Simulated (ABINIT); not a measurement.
Two runs on CsSnBr3 (Pm-3m).

It takes space group Pm-3m (No. 221, cubic). Conventional cell: a = 5.839 Å, b = 5.839 Å, c = 5.839 Å, α = 90.00°, β = 90.00°, γ = 90.00°. Nearest to Cs lie 12 Br at 4.13 Å. Nearest to Sn lie 6 Br at 2.92 Å. Nearest to Br lie 2 Sn at 2.92 Å and 4 Cs at 4.13 Å. Farther neighbours and most contacts between anions are not listed.

```cif
data_structure
_symmetry_space_group_name_H-M 'P 1'
_symmetry_Int_Tables_number 1
_cell_length_a 5.8390
_cell_length_b 5.8390
_cell_length_c 5.8390
_cell_angle_alpha 90.000
_cell_angle_beta 90.000
_cell_angle_gamma 90.000
_cell_volume 199.07
loop_
_atom_site_label
_atom_site_type_symbol
_atom_site_fract_x
_atom_site_fract_y
_atom_site_fract_z
_atom_site_occupancy
Cs1 Cs 0.00000 0.00000 0.00000 1
Sn2 Sn 0.50000 0.50000 0.50000 1
Br3 Br 0.50000 0.00000 0.50000 1
Br4 Br 0.50000 0.50000 0.00000 1
Br5 Br 0.00000 0.50000 0.50000 1
```

The cell and positions are those that the Materials Project relaxed with its own functionals (PBE, PBE+U or r2SCAN), kept fixed. Spin-orbit coupling is left out unless a run names it.

The first (ABINIT, G0W0 on PBE, norm-conserving files, 2×2×2 mesh, 191 bands, screening to 108.8 eV, Godby-Needs plasmon pole) moved the gap on the mesh from 0.50 eV to 1.70 eV.

Q: What gap does the second give (ABINIT, self-consistent COHSEX on PBE, norm-conserving files, 2×2×2 mesh, 191 bands, screening to 108.8 eV, static, carried to self-consistency)?

2.32 eV, that is +0.62 eV from the first. The static self-energy lacks the factor Z, and iterating it weakens the screening, so it overshoots.

The 2×2×2 mesh is coarse for this cell, which bears on the long-range parts of exchange and screening.

This is the ideal cubic cell; many perovskites, halides above all, are cubic only on average, and local tilts or off-centring can widen the gap.

Wall times in the study that this comes from, which may hold more runs than are used here (ABINIT, PBE, CsSnBr3, 5 atoms, cutoff 38 Ha), all on 8 MPI ranks of Intel Xeon Platinum 8488C (Sapphire Rapids), shared host:

| run | k-mesh | bands | screening cutoff | frequencies | runs | wall time |
| --- | --- | --- | --- | --- | --- | --- |
| SCF | 4×4×4 | – | – | – | 1 | 1.9 min |
| states at fixed density | 2×2×2 | 209 | – | – | 1 | 3.8 min |
| screening | 2×2×2 | 191 | 4 Ha | plasmon pole | 1 | 1.7 min |
| G0W0 self-energy | 2×2×2 | 191 | 4 Ha | plasmon pole | 1 | 23 s |
| self-consistent COHSEX self-energy, one cycle | 2×2×2 | 191 | 4 Ha | – | 8 | 89 s to 2.1 min each |
| screening, one cycle | 2×2×2 | 191 | 4 Ha | – | 14 | 26 to 75 s each |

Each time is that of one step. Some steps read the files of earlier runs, which need not all be listed here.

[Paths, hosts, dates, memory and timing lines, banners, echoed tables and standing remarks are left out of the program output.]

[Logs are printed without paths, hosts, clocks, repeated set-up lines and the standing remarks that a program may print on its own settings, such as how far it seeks lower states.]

[Runs of the session that timed out or met a known fault of the program may be left out.]

[Hosts, paths, dates, database ids (printed as entryN), source tags and the programs' standing remarks are cut or masked in the printed files.]

[G0W0 gaps are taken among the corrected bands and points alone; a level outside them can change the order at an edge.]

[Where the unnamed code stands beside ABINIT at settings called matched, ABINIT's density can come from a denser mesh and the files from another edition; pairs whose starting gaps differed by over 0.03 eV were left out, so agreement reads better than it is.]
